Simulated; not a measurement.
# C_N in GaN (P6_3mc), charge −1

Wanted: the geometry of C_N at charge −1 in GaN (P6_3mc), and the states that it brings. We take a cell of 72 host atoms with 1 N taken out and 1 C put in.

Method: plane-wave PAW DFT, PBEsol and HSE06; relaxation and single points of a defect supercell at fixed charge in a uniform background.

**1. Starting point**

The cell holds 72 atoms: 36 Ga, 35 N and 1 C. Cell: a = 9.549 Å, b = 9.549 Å, c = 10.371 Å, α = 90.0°, β = 90.0°, γ = 120.0°. It derives from GaN (space group P6_3mc). Nearest the centre at fractional (0.556, 0.444, 0.438): C35 at 0.00 Å, Ga58 at 1.95 Å, Ga26 at 1.95 Å, Ga34 at 1.95 Å, Ga33 at 1.95 Å, N64 at 3.18 Å, N60 at 3.18 Å, N32 at 3.18 Å. The cell carries charge −1.

As a file:

```xyz
72
Lattice="9.5486 0.0000 0.0000 -4.7743 8.2693 0.0000 0.0000 0.0000 10.3709" Properties=species:S:1:pos:R:3 pbc="T T T"
Ga    1.5914    0.9188    2.5885
Ga    0.0000    1.8376    5.1812
N     1.5914    0.9188    4.5415
N     0.0000    1.8376    1.9488
Ga    1.5914    0.9188    7.7739
Ga    0.0000    1.8376   10.3667
N     1.5914    0.9188    9.7270
N     0.0000    1.8376    7.1343
Ga    0.0000    3.6752    2.5885
Ga   -1.5915    4.5941    5.1812
N     0.0000    3.6752    4.5415
N    -1.5915    4.5941    1.9488
Ga    0.0000    3.6752    7.7739
Ga   -1.5915    4.5941   10.3667
N     0.0000    3.6752    9.7270
N    -1.5915    4.5941    7.1343
Ga   -1.5915    6.4317    2.5885
Ga   -3.1829    7.3505    5.1812
N    -1.5915    6.4317    4.5415
N    -3.1829    7.3505    1.9488
Ga   -1.5915    6.4317    7.7739
Ga   -3.1829    7.3505   10.3667
N    -1.5915    6.4317    9.7270
N    -3.1829    7.3505    7.1343
Ga    4.7743    0.9188    2.5885
Ga    3.1828    1.8376    5.1812
N     4.7743    0.9188    4.5415
N     3.1828    1.8376    1.9488
Ga    4.7743    0.9188    7.7739
Ga    3.1828    1.8376   10.3667
N     4.7743    0.9188    9.7270
N     3.1828    1.8376    7.1343
Ga    3.1829    3.6752    2.5885
Ga    1.5914    4.5941    5.1812
C     3.1829    3.6752    4.5415
N     1.5914    4.5941    1.9488
Ga    3.1829    3.6752    7.7739
Ga    1.5914    4.5941   10.3667
N     3.1829    3.6752    9.7270
N     1.5914    4.5941    7.1343
Ga    1.5915    6.4317    2.5885
Ga    0.0000    7.3505    5.1812
N     1.5915    6.4317    4.5415
N     0.0000    7.3505    1.9488
Ga    1.5915    6.4317    7.7739
Ga    0.0000    7.3505   10.3667
N     1.5915    6.4317    9.7270
N     0.0000    7.3505    7.1343
Ga    7.9572    0.9188    2.5885
Ga    6.3658    1.8376    5.1812
N     7.9572    0.9188    4.5415
N     6.3658    1.8376    1.9488
Ga    7.9572    0.9188    7.7739
Ga    6.3658    1.8376   10.3667
N     7.9572    0.9188    9.7270
N     6.3658    1.8376    7.1343
Ga    6.3658    3.6752    2.5885
Ga    4.7743    4.5941    5.1812
N     6.3658    3.6752    4.5415
N     4.7743    4.5941    1.9488
Ga    6.3658    3.6752    7.7739
Ga    4.7743    4.5941   10.3667
N     6.3658    3.6752    9.7270
N     4.7743    4.5941    7.1343
Ga    4.7743    6.4317    2.5885
Ga    3.1829    7.3505    5.1812
N     4.7743    6.4317    4.5415
N     3.1829    7.3505    1.9488
Ga    4.7743    6.4317    7.7739
Ga    3.1829    7.3505   10.3667
N     4.7743    6.4317    9.7270
N     3.1829    7.3505    7.1343
```

Known beforehand: the electronic dielectric constant, (5.83, 5.83, 6.02), and the static one, (10.10, 10.10, 11.18), computed on the host (DFPT, PBEsol).

The cell's shortest repeat is 9.5 Å.

**2. Geometry, PBEsol**

Each atom starts 0.04 Å or so off its site in a random direction: a symmetric start keeps its symmetry, and would miss off-centre moves and Jahn–Teller distortions. Forces are taken at one point at (¼, ¼, ¼). The cell holds 1 electron more than the neutral one, with a uniform background that keeps it neutral on the whole.

Input file qm1.relax/input.yaml:

```yaml
crystal:
  lattice:
    - [3.18286179, 0.0, 0.0]
    - [-1.59143089, 2.75643917, 0.0]
    - [0.0, 0.0, 5.18546177]
  atoms:
    - { symbol: Ga, position: [0.666667, 0.333333, 0.499179] }
    - { symbol: Ga, position: [0.333333, 0.666667, 0.999179] }
    - { symbol: "N", position: [0.666667, 0.333333, 0.875821] }
    - { symbol: "N", position: [0.333333, 0.666667, 0.375821] }
  supercell: [3, 3, 2]
  defects: [{ substitution: { at: 34, symbol: C } }]
total_charge: -1
basis:
  ecutwfc: 420
  xc_grid: 2
hamiltonian:
  xc: pbesol
  pseudopotentials: { kind: paw, paw: { folder: soft_1 }, xc_functional: pbe }
kpoints:
  mp_grid: { grid: [1, 1, 1], shift: [0.25, 0.25, 0.25] }
scf:
  occupations: { method: fixed }
  max_iter: 80
output:
  forces: true
  charged_corrections:
    epsilon: [5.83, 5.83, 6.02]
    static_epsilon: [10.1, 10.1, 11.18]
    defect_position: [0.555556, 0.444444, 0.43791]
relax:
  f_tol: 0.015
  max_steps: 60
  random_displacement: { amplitude: 0.04, seed: 3165 }
checkpoint:
  write: "../qm1.relax.run"
  compress: false
  write_wavefunctions: true
  write_every: 100000
```

Command:

```console
> dft run input.yaml --threads 32 --pin off --max-ram 84787MiB --backend cuda --events-out ev --progress --plain --runs-dir out --max-vram 78GiB
```

Numbers of over 12 decimals in the logs are rounded to 6 here.

Output:

```text
[... repeated set-up lines and file paths are left out, and long positions are rounded to six places ...]
Engine: dft, aarch64-unknown-linux-gnu
Pseudopotentials: kind: paw
Pseudopotential: Ga, paw, valence charge 13, recommended cutoff 420 eV (normal), soft_1/Ga.paw
Pseudopotential: N, paw, valence charge 5, recommended cutoff 420 eV (normal), soft_1/N.paw
Pseudopotential: C, paw, valence charge 4, recommended cutoff 420 eV (normal), soft_1/C.paw
Functional definition: PBEsol
  exchange = pbesol_x
  correlation = pbesol_c
[...]
Crystal: 72 atoms, lattice volume = 818.891 Å³
Basis set: ecut = 420 eV, 15995 PW (Γ), exchange–correlation on 128×128×144 points (8 copies of the dense FFT grid, shifted against one another)
Bands: 396, of which v1, the nominal top of the filled ones, is band 324 counted from 1 (323 counted from 0)
Symmetry: 1 space group operations
k-points: 1
Non-local potential: Ga, projectors of the file, l = 0: 2, l = 1: 2, l = 2: 3, l = 3: 1
Non-local potential: N, projectors of the file, l = 0: 2, l = 1: 2, l = 2: 1
Non-local potential: C, projectors of the file, l = 0: 2, l = 1: 2, l = 2: 1
PAW form: soft (Blöchl's): semilocal exchange-correlation on the pseudo side does not see the compensation charge
PAW frozen core: Ga, regenerated for the run's functional, and the local potential with it (the file was generated under x = pbe(κ = 0.804, μ = 0.219515), c = pbe(β = 0.066725))
PAW frozen core: N, regenerated for the run's functional, and the local potential with it (the file was generated under x = pbe(κ = 0.804, μ = 0.219515), c = pbe(β = 0.066725))
PAW frozen core: C, regenerated for the run's functional, and the local potential with it (the file was generated under x = pbe(κ = 0.804, μ = 0.219515), c = pbe(β = 0.066725))
PAW one-centre angular grid: Ga, 590 points (default); XC on 64 Gauss nodes
PAW one-centre angular grid: N, 110 points (default); XC on 64 Gauss nodes
PAW one-centre angular grid: C, 110 points (default); XC on 64 Gauss nodes
Initial density: superposition of atomic densities (chi_scale 0.1, normalization cell, long waves kept (reshape's long-wave potential 0.16 eV rms))
Initial wavefunctions: pseudopotential atomic-orbital guess
[...]
Functional: x = pbesol(κ = 0.804, μ = 0.123457), c = pbesol(β = 0.046)
SCF iter   1: F=—  HF=-148299.256750 eV  |Δ(HF+E_count)|=         —  Δρ=1.01e-1  dr2=8.22e1  Hψ=1026
preconditioner: auto → Resta (q_TF=auto, 2.624 Å⁻¹)  ε∞=4.9  [insulator: Δε(μ)=4.169 eV  Ē_g=16.690 eV  n_scr=236 (ndim 8)  ℏωp=33.0 eV  f_vac=0.000  ε∞_Penn≈4.9]
SCF iter   2: F=—  HF=-148279.857524 eV  |Δ(HF+E_count)|=    1.94e1  Δρ=4.42e-2  dr2=1.01e1  Hψ=760
[...]
SCF iter  10: F=-148277.663833 eV  HF=-148277.663833 eV  |Δ(HF+E_count)|=   2.99e-6  Δρ=9.85e-6  dr2=8.10e-7  Hψ=1346
SCF 1 converged in 10 iterations: F = -148277.663833 eV  dr2 = 8.10e-7
  greatest PAW one-centre occupation: 0.996 electrons in one spin orbital (limit 2), on the Ga atom at site 0 (counted from 0), in its partial waves of l = 2
relax step   1: F+E_penalty+E_count = -148277.66383252 eV  Δ(F+E_penalty+E_count) = +0.000e0 eV  max|allowed force component| = 1.657e0 eV/Å  Δτ_max = 0.0000 Å  (10 SCF iters, dr2 threshold 5.63e-6 eV, accepted)
[... the SCF cycles and remarks between the steps are left out from here to the last step ...]
relax step   2: F+E_penalty+E_count = -148278.73682343 eV  Δ(F+E_penalty+E_count) = -1.073e0 eV  max|allowed force component| = 7.590e-1 eV/Å  Δτ_max = 0.0512 Å  (6 SCF iters, dr2 threshold 1.00e-4 eV, accepted)
relax step   3: F+E_penalty+E_count = -148279.06246398 eV  Δ(F+E_penalty+E_count) = -3.256e-1 eV  max|allowed force component| = 4.350e-2 eV/Å  Δτ_max = 0.0386 Å  (5 SCF iters, dr2 threshold 3.60e-5 eV, accepted)
relax step   4: F+E_penalty+E_count = -148279.05702269 eV  Δ(F+E_penalty+E_count) = +5.441e-3 eV  max|allowed force component| = 1.192e-1 eV/Å  Δτ_max = 0.0252 Å  (7 SCF iters, rejected (line search))
relax step   5: F+E_penalty+E_count = -148279.06297121 eV  Δ(F+E_penalty+E_count) = -5.072e-4 eV  max|allowed force component| = 4.313e-2 eV/Å  Δτ_max = 0.0070 Å  (7 SCF iters, accepted)
[...]
SCF iter   1: F=—  HF=-148279.061107 eV  |Δ(HF+E_count)|=         —  Δρ=2.50e-4  dr2=2.87e-4  Hψ=895
[...]
SCF iter   2: F=—  HF=-148279.061054 eV  |Δ(HF+E_count)|=   5.29e-5  Δρ=1.23e-4  dr2=6.12e-5  Hψ=541
SCF iter   3: F=—  HF=-148279.063667 eV  |Δ(HF+E_count)|=   2.61e-3  Δρ=2.79e-5  dr2=5.93e-6  Hψ=654
SCF iter   4: F=—  HF=-148279.063666 eV  |Δ(HF+E_count)|=   6.14e-7  Δρ=8.62e-6  dr2=8.05e-7  Hψ=626
SCF iter   5: F=—  HF=-148279.063666 eV  |Δ(HF+E_count)|=   9.56e-8  Δρ=4.42e-6  dr2=1.89e-7  Hψ=627
SCF iter   6: F=-148279.063666 eV  HF=-148279.063666 eV  |Δ(HF+E_count)|=   5.13e-8  Δρ=1.03e-6  dr2=9.63e-9  Hψ=1051
SCF 6 converged in 6 iterations: F = -148279.063666 eV  dr2 = 9.63e-9
relax step   6: F+E_penalty+E_count = -148279.06366575 eV  Δ(F+E_penalty+E_count) = -6.945e-4 eV  max|allowed force component| = 3.589e-3 eV/Å  Δτ_max = 0.0026 Å  (6 SCF iters, accepted)
[...]
NSCF: frozen V_eff on 1 k-points
the band table was solved once a step of the walk had ended and its energy, with any forces and stress, was formed, with the checks that follow a solve (1885 applications of the Hamiltonian). They found nothing against the state; [...]
SCF converged after 6 iterations
Free energy (F): -148279.063666 eV
Harris-Foulkes:  -148279.063666 eV  (|F-HF|=6.98e-10)
Internal energy: -148279.063666 eV  (E = F + TS)
E sigma→0 (E₀):  -148279.063666 eV
Fermi energy:    9.693707 eV
--- Per-component energies (eV) ---
  E_band       = -237.851618
  E_kinetic    = 8631.321762
  E_local      = -50792.511032  (includes V_loc(G=0)·N_el)
  E_nonlocal   = -1950.097820
  E_hartree    = 32122.130792
  E_xc         = -4369.892364
  E_vxc        = -4705.460391  (∫ρ·V_xc dr)
  E_paw        = -74850.298531  (= ΣΔE_a)
  E_vpaw       = -15665.390648  (= ΣTr[D̂ρ^β])
  E_aug_tail   = 0.024586  (compensation charges beyond the density's cutoff)
  E_ewald      = -57101.812866
  E_core_change = 32.071807  (= ΣΔE_core)
  E_smearing   = -0.000000  (= −TS)
  E_closure    = -0.000000  (closes the sum)
  E_deformation_potential = -18.107941  (in the stress; not in F)
  Σ components = -148279.063666   (vs F -148279.063666, Δ=0.00e0)
--- Forces (eV/Å), atoms counted from 1 ---
  atom   1  Ga     0.00083941     0.00037171    -0.00064842
  atom   2  Ga     0.00038829     0.00012239    -0.00032457
  [... 4 atoms left out ...]
  [... 66 more lines of this table ...]
  max |Σ_I F_I| component: 1.00e-4 eV/Å
--- Charged-cell corrections in eV (Makov–Payne, q = -1.000 e, ε = [10.100, 10.100, 11.180]) ---
  F (periodic)     = -148279.063666  (uncorrected; the corrections below are reported, never added to it)
  E_corr1          = +0.209922  (monopole, q²α_M/2ε̄L, of the cell on which ε is isotropic)
  F Makov-Payne    = -148278.853743  (F + E_corr1; no measured alignment; for a localised charge, not one spread in a band: unchecked)
  no potential alignment in this run, which stands beside a crystal: run the host's input off dft write-host-input, and read the two finished runs by dft place-levels (neither reads a slab, a wire or a sheet, whose cell leaves a vacuum)
--- Band table (eV) ---
  k-point 0: bands = ["-6.1973", "-6.0052", "-5.9543", "-5.8984", "-5.7617", "-5.6954", "-5.6239", "-5.6104", "-5.5960", "-5.5353", [... rest cut ...]
--- Relaxed structure (6 steps of the walk, 5 accepted, 0 SCFs on fresh bases) ---
  F+E_penalty+E_count = -148279.06366575 eV   max|allowed force component| = 3.589e-3 eV/Å
  atoms:
    - { symbol: Ga, position: [0.223770, 0.111621, 0.250549] }
    - { symbol: Ga, position: [0.112167, 0.223124, 0.498858] }
    [... 4 atoms left out ...]
  [... 66 more lines of this table ...]
```

The job ended after 4.7 s (1 × NVIDIA GB200 with 32 threads of Arm Neoverse V2, shared host; peak memory 1.5 GiB).

Step by step:

| step | energy less that of the first step (eV) | largest force component (eV/Å) |
| --- | --- | --- |
| 1 | 0.0000 | 1.6565 |
| 2 | -1.0730 | 0.7590 |
| 3 | -1.3986 | 0.0435 |
| 4 | -1.3932 | 0.1192 |
| 5 | -1.3991 | 0.0431 |
| 6 | -1.3998 | 0.0036 |

Relaxation step 4 was tried and not accepted.

The atoms that moved most (Å, from the sites as typed, ahead of the random displacement, the mean shift of all atoms taken out):

| atom | dx | dy | dz | length |
| --- | --- | --- | --- | --- |
| N60 | 0.012 | 0.003 | -0.033 | 0.035 |
| N28 | 0.004 | -0.012 | -0.032 | 0.035 |
| N36 | -0.006 | 0.004 | -0.032 | 0.033 |
| N32 | 0.004 | -0.020 | 0.022 | 0.030 |
| N64 | 0.019 | 0.007 | 0.022 | 0.029 |
| Ga37 | 0.002 | -0.002 | -0.028 | 0.029 |
| Ga26 | -0.001 | 0.028 | -0.004 | 0.028 |
| Ga58 | -0.024 | -0.013 | -0.005 | 0.028 |

The largest force component ends at 0.0036 eV/Å, within the tolerance of 0.015 eV/Å. The energy fell by 1.40 eV, counted from the randomly displaced start.

Neighbours of C35 at the end:

| atom | distance (Å) |
| --- | --- |
| Ga34 | 1.920 |
| Ga26 | 1.921 |
| Ga58 | 1.921 |
| Ga33 | 1.931 |
| N3 | 3.199 |
| N67 | 3.199 |
| N11 | 3.199 |
| N43 | 3.199 |
| N40 | 3.201 |
| N27 | 3.203 |
| N59 | 3.203 |
| Ga37 | 3.205 |
| N36 | 3.205 |
| N64 | 3.209 |
| N32 | 3.210 |
| N28 | 3.213 |

(Continued in part 2 of 2.)

[Logs are printed without paths, hosts, clocks, repeated set-up lines and the standing remarks that a program may print on its own settings, such as how far it seeks lower states.]

[Hosts, paths, dates, database ids (printed as entryN), source tags and the programs' standing remarks are cut or masked in the printed files.]

[A defect's name tells the site on which it was built; relaxed atoms can leave that site.]

[For some hosts the program warned that the k-mesh of the response run may be too coarse for force constants and the static dielectric constant; such warnings are not shown here.]
